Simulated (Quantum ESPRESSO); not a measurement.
# BAs: deformation potentials from strained cells

Wanted: volume and shear deformation potentials of BAs, with elastic constants from the same runs. The cell was relaxed beforehand at this level; its volume lies 4.3 % under that of the starting entry.

Method: DFT LDA, scalar-relativistic, plane waves, GBRV ultrasoft pseudopotentials, in Quantum ESPRESSO 7.5.

## 1. The structure

The structure is hexagonal, space group P6_3mc (No. 186). Conventional cell: a = 3.341 Å, b = 3.341 Å, c = 5.531 Å, α = 90.00°, β = 90.00°, γ = 120.00°. Nearest to B lie 4 As at 2.05 to 2.07 Å. Nearest to As lie 4 B at 2.05 to 2.07 Å. Farther neighbours are not listed.

## 2. Ground state

The self-consistent density of the unstrained cell, on which its band runs build.

scf.in reads:

```
&CONTROL
  calculation = 'scf'
  prefix      = 'x'
  outdir      = './tmp'
  pseudo_dir  = './pseudo'
  tprnfor     = .true.
  tstress     = .true.
/
&SYSTEM
  ibrav       = 0
  nat         = 4
  ntyp        = 2
  ecutwfc     = 40.0
  ecutrho     = 240.0
  occupations = 'fixed'
  nbnd        = 10
/
&ELECTRONS
  conv_thr         = 1.0d-12
  mixing_beta      = 0.7
  electron_maxstep = 100
/
ATOMIC_SPECIES
 B      10.8100  B.upf
 As     74.9216  As.upf
CELL_PARAMETERS angstrom
     3.340624229    0.000000000    0.000000000
    -1.670312115    2.893065447    0.000000000
     0.000000000    0.000000000    5.531452361
ATOMIC_POSITIONS crystal
 B      0.333333333   0.666666667   0.374548370
 B      0.666666667   0.333333333   0.874548370
 As     0.333333333   0.666666667   0.000450630
 As     0.666666667   0.333333333   0.500450630
K_POINTS automatic
 9 9 4 0 0 0
```

On the command line:

```bash
> OMP_NUM_THREADS=1 mpirun -n 4 pw.x -nk 4 -in scf.in > scf.out
```

The log of the run:

```text
Program PWSCF v.7.5

     This program is part of the open-source Quantum ESPRESSO suite
     for quantum simulation of materials; please cite
         "P. Giannozzi et al., J. Phys.:Condens. Matter 21 395502 (2009);
         "P. Giannozzi et al., J. Phys.:Condens. Matter 29 465901 (2017);
         "P. Giannozzi et al., J. Chem. Phys. 152 154105 (2020);
     in publications or presentations arising from this work. More details at

     Message from routine setup:
[...]
Total force =     0.000001     Total SCF correction =     0.000000

     Computing stress (Cartesian axis) and pressure

          total   stress  (Ry/bohr**3)                   (kbar)     P=       -0.14
  -0.00000099  -0.00000000   0.00000000           -0.15       -0.00        0.00
  -0.00000000  -0.00000099   0.00000000           -0.00       -0.15        0.00
   0.00000000   0.00000000  -0.00000084            0.00        0.00       -0.12

     Writing all to output data dir ./tmp/x.save/ :
     XML data file, charge density, pseudopotentials, collected wavefunctions

   JOB DONE.
[key lines of the parts left out:]
!    total energy              =     -92.38224131 Ry
convergence has been achieved in  18 iterations
```

Wall time 5.4 s (4 MPI ranks of Intel Xeon Platinum 8488C (Sapphire Rapids), shared host); peak memory 0.08 GiB.

This step gave:

| Item | Value |
| --- | --- |
| free energy | -1256.9244 eV |
| energy per atom | -314.2311 eV |
| volume per atom | 13.36 Å³ |
| pressure | -0.01400 GPa |
| gap on the ground-state mesh | 1.083 eV |

At this level the gap is 1.08 eV on the k-mesh of the self-consistent run, which can miss the band edges.

## 3. Curvature at the band edges

The curvature is taken from levels at small steps around each extremum, in 13 directions and at two step lengths.

bands.in reads:

```
&CONTROL
  verbosity = 'high'
  calculation = 'bands'
  prefix      = 'x'
  outdir      = './tmp'
  pseudo_dir  = './pseudo'
/
&SYSTEM
  nbnd = 18
  ibrav       = 0
  nat         = 4
  ntyp        = 2
  ecutwfc     = 40.0
  ecutrho     = 240.0
  occupations = 'fixed'
/
&ELECTRONS
  diago_full_acc = .true.
  diago_thr_init = 1.0d-9
  conv_thr         = 1.0d-12
  mixing_beta      = 0.7
  electron_maxstep = 100
/
ATOMIC_SPECIES
 B      10.8100  B.upf
 As     74.9216  As.upf
CELL_PARAMETERS angstrom
     3.340624229    0.000000000    0.000000000
    -1.670312115    2.893065447    0.000000000
     0.000000000    0.000000000    5.531452361
ATOMIC_POSITIONS crystal
 B      0.333333333   0.666666667   0.374548370
 B      0.666666667   0.333333333   0.874548370
 As     0.333333333   0.666666667   0.000450630
 As     0.666666667   0.333333333   0.500450630
K_POINTS crystal
 159
   0.000000000 -0.500000000  0.000000000 1
   0.021267074 -0.510633537  0.000000000 1
   0.000000000 -0.481582173  0.000000000 1
   0.000000000 -0.500000000  0.035214319 1
   0.015038092 -0.494495676  0.000000000 1
   0.015038092 -0.520542416  0.000000000 1
   0.015038092 -0.507519046  0.024900284 1
   0.015038092 -0.507519046 -0.024900284 1
      [... 151 more points cut here ...]
```

On the command line:

```bash
> OMP_NUM_THREADS=1 mpirun -n 4 pw.x -nk 4 -in bands.in > bands.out
```

The log of the run:

```text
[banner, memory and clock lines left out]
Program PWSCF v.7.5

     Atomic positions and unit cell read from directory:
     ./tmp/x.save/

     Message from routine setup:
     using ibrav=0 with symmetry is DISCOURAGED, use correct ibrav instead

     G-vector sticks info

     bravais-lattice index     =            0
     lattice parameter (alat)  =       6.3129  a.u.
     unit-cell volume          =     360.7627 (a.u.)^3
     number of atoms/cell      =            4
     number of atomic types    =            2
     number of electrons       =        16.00
[...]
-4.1509  -2.8469   0.2289   1.5557   2.5747   4.5088   4.7591   6.7471
[...]
20.1278  21.3457

          k = 0.0000-0.5561 0.0000 (  1553 PWs)   bands (ev):

[...]
20.1193  21.3699

          k = 0.0000-0.5774 0.0213 (  1562 PWs)   bands (ev):

[...]
20.1131  21.3891

     [... levels at further points cut ...]
          k = 0.0092-0.0092-0.0092 (  1525 PWs)   bands (ev):

    -6.9524  -4.1115  -0.2738   6.7342   6.7461   8.4651   8.8585   8.8682
    11.1631  11.5978  11.6064  11.9840  14.1978  14.6404  14.6479  17.6163
    18.7904  18.8157

     XML data file, pseudopotentials, collected wavefunctions
```

Elapsed: 14 s, on 4 MPI ranks; peak memory 0.08 GiB.

This step gave:

```
gap                             : 1.043 eV
least direct gap at the extrema : 2.275 eV
```

Principal masses from central differences at 0.008 and 0.03 1/Å; none where several bands meet, where no mass tensor could be fitted or where the gap at the point is too small for a parabola; 0.04 and 0.08 1/Å away from Γ, extrapolated to zero step, since the plane-wave count jumps with k. Band extrema:

| band | point | k1 | k2 | k3 | valleys in the zone | degeneracy | E - E_VBM (eV) | direct gap there (eV) | m1 (m_e) | m2 (m_e) | m3 (m_e) | DOS mass of one valley (m_e) | conductivity mass (m_e) | non-parabolicity (1/eV) |
| --- | --- | --- | --- | --- | --- | --- | --- | --- | --- | --- | --- | --- | --- | --- |
| conduction | M | 0 | -0.5 | 0 | 3 | 1 | 1.043 | 3.137 | 0.122 | 1.21 | 1.38 | 0.589 | 0.309 | - |
| conduction | K | 0.3333 | 0.3333 | 0 | 2 | 1 | 1.173 | 5.855 | 0.243 | 0.419 | 0.419 | 0.35 | 0.338 | - |
| valence | Γ | 0 | 0 | 0 | 1 | 2 | 0 | 2.275 | - | - | - | - | - | - |

The refined gap is 1.043 eV, 39 meV under the value on the ground-state mesh, which misses an extremum.

## 4. Ground state of the strained cell: uniform, +1 %

Uniform scaling of the cell gives the volume potentials and the stiffness against it.

The cell differs from the one that the last finished run ended in (a 3.341 → 3.374 Å, b 3.341 → 3.374 Å, c 5.531 → 5.587 Å).

relax.in reads:

```
&CONTROL
  calculation   = 'relax'
  prefix        = 'x'
  outdir        = './tmp'
  pseudo_dir    = './pseudo'
  tprnfor       = .true.
  tstress       = .true.
  forc_conv_thr = 1.5d-04
  etot_conv_thr = 1.0d-06
  nstep         = 40
/
&SYSTEM
  ibrav       = 0
  nat         = 4
  ntyp        = 2
  ecutwfc     = 40.0
  ecutrho     = 240.0
  occupations = 'fixed'
  nbnd        = 10
/
&ELECTRONS
  conv_thr         = 1.0d-10
  mixing_beta      = 0.7
  electron_maxstep = 100
/
&IONS
/
ATOMIC_SPECIES
 B      10.8100  B.upf
 As     74.9216  As.upf
CELL_PARAMETERS angstrom
     3.374030471    0.000000000    0.000000000
    -1.687015236    2.921996101    0.000000000
     0.000000000    0.000000000    5.586766885
ATOMIC_POSITIONS crystal
 B      0.333333333   0.666666667   0.374548370
 B      0.666666667   0.333333333   0.874548370
 As     0.333333333   0.666666667   0.000450630
 As     0.666666667   0.333333333   0.500450630
K_POINTS automatic
 6 6 4 0 0 0
```

On the command line:

```bash
> OMP_NUM_THREADS=1 mpirun -n 4 pw.x -nk 4 -in relax.in > relax.out
```

The log of the run:

```text
[banner, memory and clock lines left out]
Program PWSCF v.7.5

     Message from routine setup:
     using ibrav=0 with symmetry is DISCOURAGED, use correct ibrav instead

     G-vector sticks info

     bravais-lattice index     =            0
     lattice parameter (alat)  =       6.3760  a.u.
     unit-cell volume          =     371.6942 (a.u.)^3
     number of atoms/cell      =            4
     number of atomic types    =            2
     number of electrons       =        16.00
[...]
bfgs converged in   3 scf cycles and   2 bfgs steps
     (criteria: energy <  1.0E-06 Ry, force <  1.5E-04 Ry/Bohr)

     End of BFGS Geometry Optimization

     Final energy             =     -92.3791376591 Ry

     File ./tmp/x.bfgs deleted, as requested
Begin final coordinates

ATOMIC_POSITIONS (crystal)
[...]
As               0.3333333330        0.6666666670        0.0003166630
As               0.6666666670        0.3333333330        0.5003166630
End final coordinates

     XML data file, charge density, pseudopotentials, collected wavefunctions
[key lines of the parts left out:]
!    total energy              =     -92.37913766 Ry
convergence has been achieved in   5 iterations
```

Run time: 6.9 s. Hardware: 4 MPI ranks; peak memory 0.23 GiB; 27 s of CPU time.

No atom moved by 0.005 Å in the relaxation.

A gap read on the k-mesh alone can miss the band edges.

## 5. Strained cell: uniform, +1 %

The levels at the band extrema in this cell.

bands.in reads:

```
&CONTROL
  verbosity = 'high'
  calculation   = 'bands'
  prefix        = 'x'
  outdir        = './tmp'
  pseudo_dir    = './pseudo'
/
&SYSTEM
  nbnd = 16
  ibrav       = 0
  nat         = 4
  ntyp        = 2
  ecutwfc     = 40.0
  ecutrho     = 240.0
  occupations = 'fixed'
/
&ELECTRONS
  diago_full_acc = .true.
  diago_thr_init = 1.0d-9
  conv_thr         = 1.0d-10
  mixing_beta      = 0.7
  electron_maxstep = 100
/
ATOMIC_SPECIES
 B      10.8100  B.upf
 As     74.9216  As.upf
CELL_PARAMETERS angstrom
     3.374030471    0.000000000    0.000000000
    -1.687015236    2.921996101    0.000000000
     0.000000000    0.000000000    5.586766885
ATOMIC_POSITIONS crystal
 B      0.333333333   0.666666667   0.374682337
 B      0.666666667   0.333333333   0.874682337
 As     0.333333333   0.666666667   0.000316663
 As     0.666666667   0.333333333   0.500316663
K_POINTS crystal
 5
   0.500000000  0.500000000  0.000000000 1
   0.000000000  0.500000000  0.000000000 1
   0.500000000  0.000000000  0.000000000 1
   0.333333333  0.333333333  0.000000000 1
   0.000000000  0.000000000  0.000000000 1
```

On the command line:

```bash
> OMP_NUM_THREADS=1 mpirun -n 4 pw.x -nk 4 -in bands.in > bands.out
```

The log of the run:

```text
[banner, memory and clock lines left out]
Program PWSCF v.7.5

     Atomic positions and unit cell read from directory:
     ./tmp/x.save/

     Message from routine setup:
     using ibrav=0 with symmetry is DISCOURAGED, use correct ibrav instead

     G-vector sticks info

     bravais-lattice index     =            0
     lattice parameter (alat)  =       6.3760  a.u.
     unit-cell volume          =     371.6942 (a.u.)^3
     number of atoms/cell      =            4
     number of atomic types    =            2
     number of electrons       =        16.00
[...]
k = 0.0000 0.5774 0.0000 (  1586 PWs)   bands (ev):

    -4.3827  -3.1135  -0.0295   1.2790   2.3484   4.2625   4.5010   6.4248
[...]
k = 0.5000 0.2887 0.0000 (  1586 PWs)   bands (ev):

[...]
k = 0.3333 0.5774 0.0000 (  1590 PWs)   bands (ev):

[...]
[... levels at further points cut ...]
          k = 0.0000 0.0000 0.0000 (  1605 PWs)   bands (ev):

    -7.0842  -4.3465  -0.4545   6.4018   6.4018   8.0967   8.4576   8.4576
    10.5829  11.1770  11.1770  11.5013  13.3697  14.1368  14.1368  17.1025

     XML data file, pseudopotentials, collected wavefunctions
```

Wall time 2.1 s (4 MPI ranks); peak memory 0.23 GiB.

From the highest filled level of the list; bands 1 to 8 are filled. Levels at the listed points:

| k1 | k2 | k3 | band 6 (eV) | band 7 (eV) | band 8 (eV) | band 9 (eV) | band 10 (eV) | band 11 (eV) |
| --- | --- | --- | --- | --- | --- | --- | --- | --- |
| 0.5 | 0.5 | 0 | -4.195 | -3.957 | -2.033 | 1.073 | 3.628 | 4.138 |
| 0 | 0.5 | 0 | -4.195 | -3.957 | -2.033 | 1.073 | 3.628 | 4.138 |
| 0.5 | 0 | 0 | -4.195 | -3.957 | -2.033 | 1.073 | 3.628 | 4.138 |
| 0.3333 | 0.3333 | 0 | -4.755 | -4.755 | -4.527 | 1.295 | 6.054 | 6.054 |
| 0 | 0 | 0 | -0.3609 | 0 | 0 | 2.125 | 2.719 | 2.719 |

## 6. Ground state of the strained cell: uniform, -1 %

The same strain reversed: the difference of the two runs gives the linear term.

The cell differs from the one that the last finished run ended in (a 3.374 → 3.307 Å, b 3.374 → 3.307 Å, c 5.587 → 5.476 Å).

Changes to relax.in since step 4:

```diff
@@ -31,5 +31,5 @@
 CELL_PARAMETERS angstrom
-     3.374030471    0.000000000    0.000000000
-    -1.687015236    2.921996101    0.000000000
-     0.000000000    0.000000000    5.586766885
+     3.307217987    0.000000000    0.000000000
+    -1.653608994    2.864134792    0.000000000
+     0.000000000    0.000000000    5.476137837
 ATOMIC_POSITIONS crystal
```

On the command line:

```bash
> OMP_NUM_THREADS=1 mpirun -n 4 pw.x -nk 4 -in relax.in > relax.out
```

The log of the run:

```text
[banner, memory and clock lines left out]
Program PWSCF v.7.5

     Message from routine setup:
     using ibrav=0 with symmetry is DISCOURAGED, use correct ibrav instead

     G-vector sticks info

     bravais-lattice index     =            0
     lattice parameter (alat)  =       6.2497  a.u.
     unit-cell volume          =     350.0477 (a.u.)^3
     number of atoms/cell      =            4
     number of atomic types    =            2
     number of electrons       =        16.00
[...]
bfgs converged in   2 scf cycles and   1 bfgs steps
     (criteria: energy <  1.0E-06 Ry, force <  1.5E-04 Ry/Bohr)

     End of BFGS Geometry Optimization

     Final energy             =     -92.3788631013 Ry

     File ./tmp/x.bfgs deleted, as requested
Begin final coordinates

ATOMIC_POSITIONS (crystal)
[...]
As               0.3333333330        0.6666666670        0.0004808797
As               0.6666666670        0.3333333330        0.5004808797
End final coordinates

     XML data file, charge density, pseudopotentials, collected wavefunctions
[key lines of the parts left out:]
!    total energy              =     -92.37886310 Ry
convergence has been achieved in   3 iterations
```

It took 4.5 s on 4 MPI ranks; peak memory 0.23 GiB; 17 s of CPU time.

Hardly anything moved in the relaxation; the energy changed by under 0.2 meV an atom.

## 7. Strained cell: uniform, -1 %

Changes to bands.in since step 5:

```diff
@@ -27,10 +27,10 @@
 CELL_PARAMETERS angstrom
-     3.374030471    0.000000000    0.000000000
-    -1.687015236    2.921996101    0.000000000
-     0.000000000    0.000000000    5.586766885
+     3.307217987    0.000000000    0.000000000
+    -1.653608994    2.864134792    0.000000000
+     0.000000000    0.000000000    5.476137837
 ATOMIC_POSITIONS crystal
- B      0.333333333   0.666666667   0.374682337
- B      0.666666667   0.333333333   0.874682337
- As     0.333333333   0.666666667   0.000316663
- As     0.666666667   0.333333333   0.500316663
+ B      0.333333333   0.666666667   0.374518120
+ B      0.666666667   0.333333333   0.874518120
+ As     0.333333333   0.666666667   0.000480880
+ As     0.666666667   0.333333333   0.500480880
 K_POINTS crystal
```

On the command line:

```bash
> OMP_NUM_THREADS=1 mpirun -n 4 pw.x -nk 4 -in bands.in > bands.out
```

The log of the run:

```text
[banner, memory and clock lines left out]
Program PWSCF v.7.5

     Atomic positions and unit cell read from directory:
     ./tmp/x.save/

     Message from routine setup:
     using ibrav=0 with symmetry is DISCOURAGED, use correct ibrav instead

     G-vector sticks info

     bravais-lattice index     =            0
     lattice parameter (alat)  =       6.2497  a.u.
     unit-cell volume          =     350.0477 (a.u.)^3
     number of atoms/cell      =            4
     number of atomic types    =            2
     number of electrons       =        16.00
[...]
k = 0.0000 0.5774 0.0000 (  1500 PWs)   bands (ev):

    -3.9148  -2.5717   0.4919   1.8383   2.8151   4.8383   5.0395   7.1513
[...]
k = 0.5000 0.2887 0.0000 (  1500 PWs)   bands (ev):

[...]
k = 0.3333 0.5774 0.0000 (  1458 PWs)   bands (ev):

[...]
[... levels at further points cut ...]
          k = 0.0000 0.0000 0.0000 (  1521 PWs)   bands (ev):

    -6.8173  -3.8612  -0.0915   7.1171   7.1171   8.8929   9.3098   9.3098
    11.7380  12.0414  12.0414  12.4589  15.0443  15.1676  15.1676  18.1288

     XML data file, pseudopotentials, collected wavefunctions
```

Elapsed: 2.2 s, on 4 MPI ranks; peak memory 0.23 GiB.

From the highest filled level of the list; bands 1 to 8 are filled. Levels at the listed points:

| k1 | k2 | k3 | band 6 (eV) | band 7 (eV) | band 8 (eV) | band 9 (eV) | band 10 (eV) | band 11 (eV) |
| --- | --- | --- | --- | --- | --- | --- | --- | --- |
| 0.5 | 0.5 | 0 | -4.472 | -4.27 | -2.159 | 1.007 | 3.754 | 4.223 |
| 0 | 0.5 | 0 | -4.472 | -4.27 | -2.159 | 1.007 | 3.754 | 4.223 |
| 0.5 | 0 | 0 | -4.472 | -4.27 | -2.159 | 1.007 | 3.754 | 4.223 |
| 0.3333 | 0.3333 | 0 | -5.089 | -5.089 | -4.844 | 1.051 | 6.412 | 6.412 |
| 0 | 0 | 0 | -0.417 | 0 | 0 | 2.428 | 2.732 | 2.732 |

## 8. Ground state of the strained cell: along x, +1 %

A stretch along x gives the potentials and stresses for that axis.

The cell differs from the one that the last finished run ended in (a 3.307 → 3.374 Å, b 3.307 → 3.349 Å, c 5.476 → 5.531 Å, γ 120.0 → 120.2°).

Changes to relax.in since step 6:

```diff
@@ -31,5 +31,5 @@
 CELL_PARAMETERS angstrom
-     3.307217987    0.000000000    0.000000000
-    -1.653608994    2.864134792    0.000000000
-     0.000000000    0.000000000    5.476137837
+     3.374030471    0.000000000    0.000000000
+    -1.687015236    2.893065447    0.000000000
+     0.000000000    0.000000000    5.531452361
 ATOMIC_POSITIONS crystal
```

On the command line:

```bash
> OMP_NUM_THREADS=1 mpirun -n 4 pw.x -nk 4 -in relax.in > relax.out
```

The log of the run:

```text
[banner, memory and clock lines left out]
Program PWSCF v.7.5

     Message from routine setup:
     using ibrav=0 with symmetry is DISCOURAGED, use correct ibrav instead

     G-vector sticks info

     bravais-lattice index     =            0
     lattice parameter (alat)  =       6.3760  a.u.
     unit-cell volume          =     364.3704 (a.u.)^3
     number of atoms/cell      =            4
     number of atomic types    =            2
     number of electrons       =        16.00
[...]
bfgs converged in   4 scf cycles and   3 bfgs steps
     (criteria: energy <  1.0E-06 Ry, force <  1.5E-04 Ry/Bohr)

     End of BFGS Geometry Optimization

     Final energy             =     -92.3802720844 Ry

     File ./tmp/x.bfgs deleted, as requested
Begin final coordinates

ATOMIC_POSITIONS (crystal)
[...]
As               0.3329489061        0.6658978132        0.0001611324
As               0.6670510939        0.3341021868        0.5001611324
End final coordinates

     XML data file, charge density, pseudopotentials, collected wavefunctions
[key lines of the parts left out:]
!    total energy              =     -92.38027208 Ry
convergence has been achieved in   3 iterations
```

It took 9.8 s on 4 MPI ranks; peak memory 0.23 GiB; 38 s of CPU time.

Hardly anything moved in the relaxation; the energy changed by under 0.2 meV an atom.

(Continued in part 2 of 2.)

[Launcher and loader lines and one remark on files are left out of these logs.]

[Logs are printed without paths, hosts, clocks, repeated set-up lines and the standing remarks that a program may print on its own settings, such as how far it seeks lower states.]

[Hosts, paths, dates, database ids (printed as entryN), source tags and the programs' standing remarks are cut or masked in the printed files.]
